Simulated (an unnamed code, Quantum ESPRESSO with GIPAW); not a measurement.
# 27Al and 17O NMR of Al2O3, calculated

Wanted: NMR shieldings and quadrupolar couplings for each site of Al2O3.

Calculated with Quantum ESPRESSO with GIPAW 8.0dev (patched build); DFT, PBEsol, plane-wave PAW (pslibrary 1.0.0 recipes), scalar-relativistic, GIPAW; a patched development version of the program.

### Step 1. Starting point

Symmetry: R3m, No. 160, trigonal system. Conventional cell: a = 3.002 Å, b = 3.002 Å, c = 17.300 Å, α = 90.00°, β = 90.00°, γ = 120.00°. Nearest to Al lie 5 O at 1.73 to 1.96 Å. Al has 6 O at 1.96 to 1.98 Å nearest. Nearest to O lie 4 Al at 1.96 Å. Nearest to O lie 4 Al at 1.92 to 1.98 Å. O has 3 Al at 1.73 Å nearest. Farther neighbours and most contacts between anions are not listed.

The cell is a computed entry of the Materials Project; it need not be the form that is stable at ambient conditions.

A relaxation of the atoms beforehand (unnamed code) moved none by more than 0.003 Å.

### Step 2. The SCF step

The shielding is a linear response of the occupied states, which this run provides. It is converged far beyond what an energy needs, since the response uses the wavefunctions themselves. No empty states are asked for: the response is solved without them. The mesh has a spacing of 0.35 Å⁻¹ at most. The PAW files were made with ld1.x from the pslibrary 1.0.0 recipes, with GIPAW reconstruction switched on.

Contents of scf.in:

```
&control
  calculation = 'scf'
  prefix = 'x'
  outdir = './tmp/'
  pseudo_dir = './'
/
&system
  ibrav = 0
  nat = 5
  ntyp = 2
  ecutwfc = 55
  ecutrho = 330
  nbnd = 12
/
&electrons
  conv_thr = 1.0d-10
  mixing_beta = 0.7
  electron_maxstep = 100
/
ATOMIC_SPECIES
  Al 26.982 Al.pbesol-n-kjpaw_psl.1.0.0-gipaw.UPF
  O 15.999 O.pbesol-n-kjpaw_psl.1.0.0-gipaw.UPF
CELL_PARAMETERS angstrom
  1.50084325 0.86651225 5.76671378
  -1.50084325 0.86651225 5.76671378
  0.00000000 -1.73302451 5.76671378
ATOMIC_POSITIONS crystal
  Al 0.30674278 0.30674278 0.30674278
  Al 0.80704368 0.80704368 0.80704368
  O 0.19361855 0.19361855 0.19361855
  O 0.41780546 0.41780546 0.41780546
  O 0.97178851 0.97178851 0.97178851
K_POINTS automatic
  7 7 7 0 0 0
```

The run is started by

```
$ mpirun -np 4 pw.x -nk 4 -in scf.in > scf.out
```

Log:

```text
using ibrav=0 with symmetry is DISCOURAGED, use correct ibrav instead

     bravais-lattice index     =            0
     lattice parameter (alat)  =      11.3790  a.u.
     unit-cell volume          =     303.6591 (a.u.)^3
     number of atoms/cell      =            5
     number of atomic types    =            2
     number of electrons       =        24.00
     number of Kohn-Sham states=           12
     kinetic-energy cutoff     =      55.0000  Ry
     charge density cutoff     =     330.0000  Ry
     scf convergence threshold =      1.0E-10
     mixing beta               =       0.7000
     number of iterations used =            8  plain     mixing
     Exchange-correlation= SLA-PW-PSX-PSC
                           (   1   4  10   8   0   0   0)
[...]
Al                3.00    26.98200     Al( 1.00)
     O                 6.00    15.99900     O ( 1.00)

      6 Sym. Ops. (no inversion) found
[...]
number of k points=    44
[...]
Dense  grid:    30795 G-vectors     FFT dimensions: (  72,  72,  72)

     Smooth grid:    16761 G-vectors     FFT dimensions: (  54,  54,  54)

     Check: negative core charge=   -0.000002

     Initial potential from superposition of free atoms

     starting charge      23.9956, renormalised to      24.0000
     Starting wfcs are   20 randomized atomic wfcs

     Self-consistent Calculation

     iteration #  1     ecut=    55.00 Ry     beta= 0.70
     Davidson diagonalization with overlap
     ethr =  1.00E-02,  avg # of iterations =  1.0

     total energy              =    -200.37301145 Ry
     estimated scf accuracy    <       1.28988610 Ry

     iteration #  2     ecut=    55.00 Ry     beta= 0.70
     Davidson diagonalization with overlap
     ethr =  5.37E-03,  avg # of iterations =  4.0

     total energy              =    -201.12796587 Ry
     estimated scf accuracy    <       0.23143476 Ry

     iteration #  3     ecut=    55.00 Ry     beta= 0.70
     Davidson diagonalization with overlap
     ethr =  9.64E-04,  avg # of iterations =  3.8

     total energy              =    -201.10357773 Ry
     estimated scf accuracy    <       0.15503625 Ry

[...]
total energy              =    -201.17611026 Ry
[...]
iteration # 29     ecut=    55.00 Ry     beta= 0.70
     Davidson diagonalization with overlap
     ethr =  1.22E-12,  avg # of iterations =  2.2

     total energy              =    -201.17611026 Ry
     estimated scf accuracy    <          1.1E-10 Ry

     iteration # 30     ecut=    55.00 Ry     beta= 0.70
     Davidson diagonalization with overlap
     ethr =  4.72E-13,  avg # of iterations =  4.5

     End of self-consistent calculation
     [one-electron energies left out]

!    total energy              =    -201.17611026 Ry
     total all-electron energy =     -1420.118457 Ry
     estimated scf accuracy    <          1.9E-11 Ry

     The total energy is the sum of the following terms:
     one-electron contribution =     -20.32312710 Ry
     hartree contribution      =      27.92104557 Ry
     xc contribution           =     -27.95234691 Ry
     ewald contribution        =     -85.92080900 Ry
     one-center paw contrib.   =     -94.90087282 Ry

     convergence has been achieved in  30 iterations
[...]
JOB DONE.
```

The job ended after 62 s (4 MPI ranks of Intel Xeon Platinum 8488C (Sapphire Rapids), shared host; peak memory 0.61 GiB; 4.1 min of CPU time).

It converged in 30 cycles to an estimated accuracy of 2e-11 Ry, on 44 irreducible k-points.

### Step 3. GIPAW: job nmr

The job finds the current that a weak uniform field induces (applied as a long wave, q_gipaw) and the field that this current makes at each nucleus. On atoms with p or d valence electrons much of the paramagnetic part arises close to the nucleus, where the PAW partial waves rebuild the true states. pawproj makes the reconstruction use the PAW data sets' own projectors.

Contents of nmr.in:

```
&inputgipaw
  job = 'nmr'
  prefix = 'x'
  tmp_dir = './tmp/'
  restart_mode = 'from_scratch'
  verbosity = 'low'
  q_gipaw = 0.01
  spline_ps = .true.
  conv_threshold = 1.0d-14
  use_nmr_macroscopic_shape = .false.
  pawproj(1) = .true.
  pawproj(2) = .true.
/
```

The run is started by

```
$ mpirun -np 4 gipaw.x -in nmr.in > nmr.out
```

Log:

```text
[banner, memory and clock lines left out]
[a note of our patched build left out]

     Parallelizing q-star over 1 images

     IMPORTANT: XC functional enforced from input :
     Exchange-correlation= PBESOL
                           (   1   4  10   8   0   0   0)
     Any further DFT definition will be discarded
     Please, verify this is what you really want

     Check: negative core charge=   -0.000002
[...]
WARNING: some symmetry operations do not permute x, y and z, so the susceptibility and the shape term are
     wrong: all shieldings move alike (in wurtzite BN nosym gave 13 and 6 ppm more at 3 and 6 points an axis).
     Run pw.x with nosym, and raise the mesh until the susceptibility stays

     alpha_pv=     39.6239 eV

     spline_ps is .false., expect some extrapolation errors

     q-space interpolation up to    66.00 Rydberg

     GIPAW job: nmr
     NMR macroscopic correction: no
[...]
Computing the magnetic susceptibility     isolve=0    ethr=  0.1000E-13
     Starting from scratch
     k-point #    1 of    44      pool #  1    cpu time:       1.5
[...]
End of magnetic susceptibility calculation

     f-sum rule (1st term):
           -22.5497          0.0000          0.0000
             0.0000        -22.5497         -0.0000
            -0.0000         -0.0000        -22.5242

     f-sum rule (2nd term):
            -0.4904          0.0000          0.0000
             0.0000         -0.4904         -0.0000
             0.0000         -0.0000         -0.5143

     f-sum rule (should be   -23.0373):
           -23.0401          0.0000          0.0000
             0.0000        -23.0401         -0.0000
            -0.0000         -0.0000        -23.0385

[... susceptibilities left out ...]
     Contributions to the NMR chemical shifts: -------------------------------

     Macroscopic shape contribution in ppm:                    0.00
             0.0000          0.0000          0.0000
             0.0000          0.0000          0.0000
             0.0000          0.0000          0.0000

     Core contribution in ppm:

     Atom  1  Al  pos: (  0.000000 -0.000000  0.881292)  core sigma:         765.91
     Atom  2  Al  pos: (  0.000000 -0.000000  2.318690)  core sigma:         765.91
     Atom  3  O   pos: (  0.000000 -0.000000  0.556279)  core sigma:         270.50
     Atom  4  O   pos: (  0.000000 -0.000000  1.200383)  core sigma:         270.50
     Atom  5  O   pos: (  0.000000 -0.000000  2.792012)  core sigma:         270.50

     Bare contribution in ppm:

     Atom  1  Al  pos: (  0.000000 -0.000000  0.881292)  bare sigma:         -21.07
[...]
Atom  2  Al  pos: (  0.000000 -0.000000  2.318690)  bare sigma:         -19.30
[...]
Atom  3  O   pos: (  0.000000 -0.000000  0.556279)  bare sigma:          32.31
[...]
Atom  4  O   pos: (  0.000000 -0.000000  1.200383)  bare sigma:          31.75
[...]
Atom  5  O   pos: (  0.000000 -0.000000  2.792012)  bare sigma:          46.22
[...]
Diamagnetic contribution in ppm:

     Atom  1  Al  pos: (  0.000000 -0.000000  0.881292)  dia sigma:           2.52
[...]
Atom  2  Al  pos: (  0.000000 -0.000000  2.318690)  dia sigma:           1.98
[...]
Atom  3  O   pos: (  0.000000 -0.000000  0.556279)  dia sigma:          17.92
[...]
Atom  4  O   pos: (  0.000000 -0.000000  1.200383)  dia sigma:          17.87
[...]
Atom  5  O   pos: (  0.000000 -0.000000  2.792012)  dia sigma:          18.65
[...]
Paramagnetic contribution in ppm:

     Atom  1  Al  pos: (  0.000000 -0.000000  0.881292)  para sigma:        -248.88
[...]
Atom  2  Al  pos: (  0.000000 -0.000000  2.318690)  para sigma:        -212.79
[...]
Atom  3  O   pos: (  0.000000 -0.000000  0.556279)  para sigma:          10.70
[...]
Atom  4  O   pos: (  0.000000 -0.000000  1.200383)  para sigma:          10.72
[...]
Atom  5  O   pos: (  0.000000 -0.000000  2.792012)  para sigma:          36.73
[...]
Paramagnetic US occ-occ contribution in ppm:

     Atom  1  Al  pos: (  0.000000 -0.000000  0.881292)  para_oo sigma:          -1.63
[...]
Atom  2  Al  pos: (  0.000000 -0.000000  2.318690)  para_oo sigma:          -0.62
[...]
Atom  3  O   pos: (  0.000000 -0.000000  0.556279)  para_oo sigma:          -0.82
[...]
Atom  4  O   pos: (  0.000000 -0.000000  1.200383)  para_oo sigma:          -0.82
[...]
Atom  5  O   pos: (  0.000000 -0.000000  2.792012)  para_oo sigma:          -1.02
[...]
Paramagnetic US L_R Q_R contribution in ppm:

     Atom  1  Al  pos: (  0.000000 -0.000000  0.881292)  para_lq sigma:          -1.27
[...]
Atom  2  Al  pos: (  0.000000 -0.000000  2.318690)  para_lq sigma:          -0.04
[...]
Atom  3  O   pos: (  0.000000 -0.000000  0.556279)  para_lq sigma:        -207.16
[...]
Atom  4  O   pos: (  0.000000 -0.000000  1.200383)  para_lq sigma:        -208.19
[...]
Atom  5  O   pos: (  0.000000 -0.000000  2.792012)  para_lq sigma:        -203.84
[...]
Total NMR chemical shifts in ppm: ---------------------------------------
     (adopting the Simpson convention for anisotropy and asymmetry)-----------

     Atom  1  Al  pos: (  0.000000 -0.000000  0.881292)  Total sigma:         495.59
           527.0321         -0.0000         -0.0000
            -0.0000        527.0321         -0.0000
            -0.0000         -0.0000        432.7018

     Al      1    anisotropy:    -94.33    eta:    0.0000
[...]
Atom  2  Al  pos: (  0.000000 -0.000000  2.318690)  Total sigma:         535.15
           536.2879         -0.0000          0.0000
             0.0000        536.2879         -0.0000
             0.0000         -0.0000        532.8706

     Al      2    anisotropy:     -3.42    eta:    0.0000
[...]
Atom  3  O   pos: (  0.000000 -0.000000  0.556279)  Total sigma:         123.45
           119.7005         -0.0000          0.0000
            -0.0000        119.7005         -0.0000
            -0.0000         -0.0000        130.9458

     O       3    anisotropy:     11.25    eta:    0.0000
[...]
Atom  4  O   pos: (  0.000000 -0.000000  1.200383)  Total sigma:         121.82
           126.5085         -0.0000          0.0000
            -0.0000        126.5085         -0.0000
             0.0000         -0.0000        112.4527

     O       4    anisotropy:    -14.06    eta:    0.0000
[...]
Atom  5  O   pos: (  0.000000 -0.000000  2.792012)  Total sigma:         167.25
           169.7447         -0.0000         -0.0000
            -0.0000        169.7447         -0.0000
             0.0000         -0.0000        162.2647

     O       5    anisotropy:     -7.48    eta:    0.0000
[...]
```

Run time: 6.4 min. Hardware: 4 MPI ranks; peak memory 0.5 GiB.

The f-sum rule is met to 0.0028 of 23.0 (0.01 %). Converged shieldings require that this miss be small, but a small miss does not prove them. gipaw.x warns that with these symmetry operations the susceptibility and the shape term are unreliable; the other terms are not touched.

From the symmetric part of each tensor, with principal values σ11 ≤ σ22 ≤ σ33: σ_iso is their mean, the span is σ33 − σ11 and the skew 3(σ_iso − σ22)/span. (gipaw.x prints an anisotropy in another convention.)

```
 site  atom no.  atoms in cell  σ_iso (ppm)  span (ppm)   skew
Al(1)         1              1        495.6        94.3  -1.00
Al(2)         2              1        535.1         3.4  -1.00
 O(1)         3              1        123.4        11.2   1.00
 O(2)         4              1        121.8        14.1  -1.00
 O(3)         5              1        167.3         7.5  -1.00
```

The macroscopic shape term is switched off. For a spherical sample the valence susceptibility of this run would add about 9 ppm to every site, a rough estimate, since the susceptibility converges slowly and lacks part of the PAW terms, above all in hexagonal and trigonal cells. Differences within the crystal don't depend on it, but shieldings of different compounds can't be compared to better than a few ppm without it.

An axis of order three or more runs through Al(1), Al(2), O(1), O(2) and O(3), so two principal values coincide and the skew is ±1. In this run the largest span is that of Al(1) (site symmetry 3m), with principal values 432.7, 527.0 and 527.0 ppm.

How the isotropic values are made up (ppm). The core part is that of the free atom's core; bare is the current of the smooth valence states; the last two are what the PAW spheres add to the diamagnetic and the paramagnetic current:

```
 site   core   bare  reconstruction, dia  reconstruction, para
Al(1)  765.9  -21.1                  2.5                -251.8
Al(2)  765.9  -19.3                  2.0                -213.4
 O(1)  270.5   32.3                 17.9                -197.3
 O(2)  270.5   31.7                 17.9                -198.3
 O(3)  270.5   46.2                 18.7                -168.1
```

(Part 1 of 2 ends here.)

[Banner, clock, file and message-heading lines were taken out of the pw.x and gipaw.x logs.]

[Logs are printed without paths, hosts, clocks, repeated set-up lines and the standing remarks that a program may print on its own settings, such as how far it seeks lower states.]

[Hosts, paths, dates, database ids (printed as entryN), source tags and the programs' standing remarks are cut or masked in the printed files.]

[Where no reference line passes its bar on scatter, no shift is given, so a measured shift of this compound may stand uncompared.]
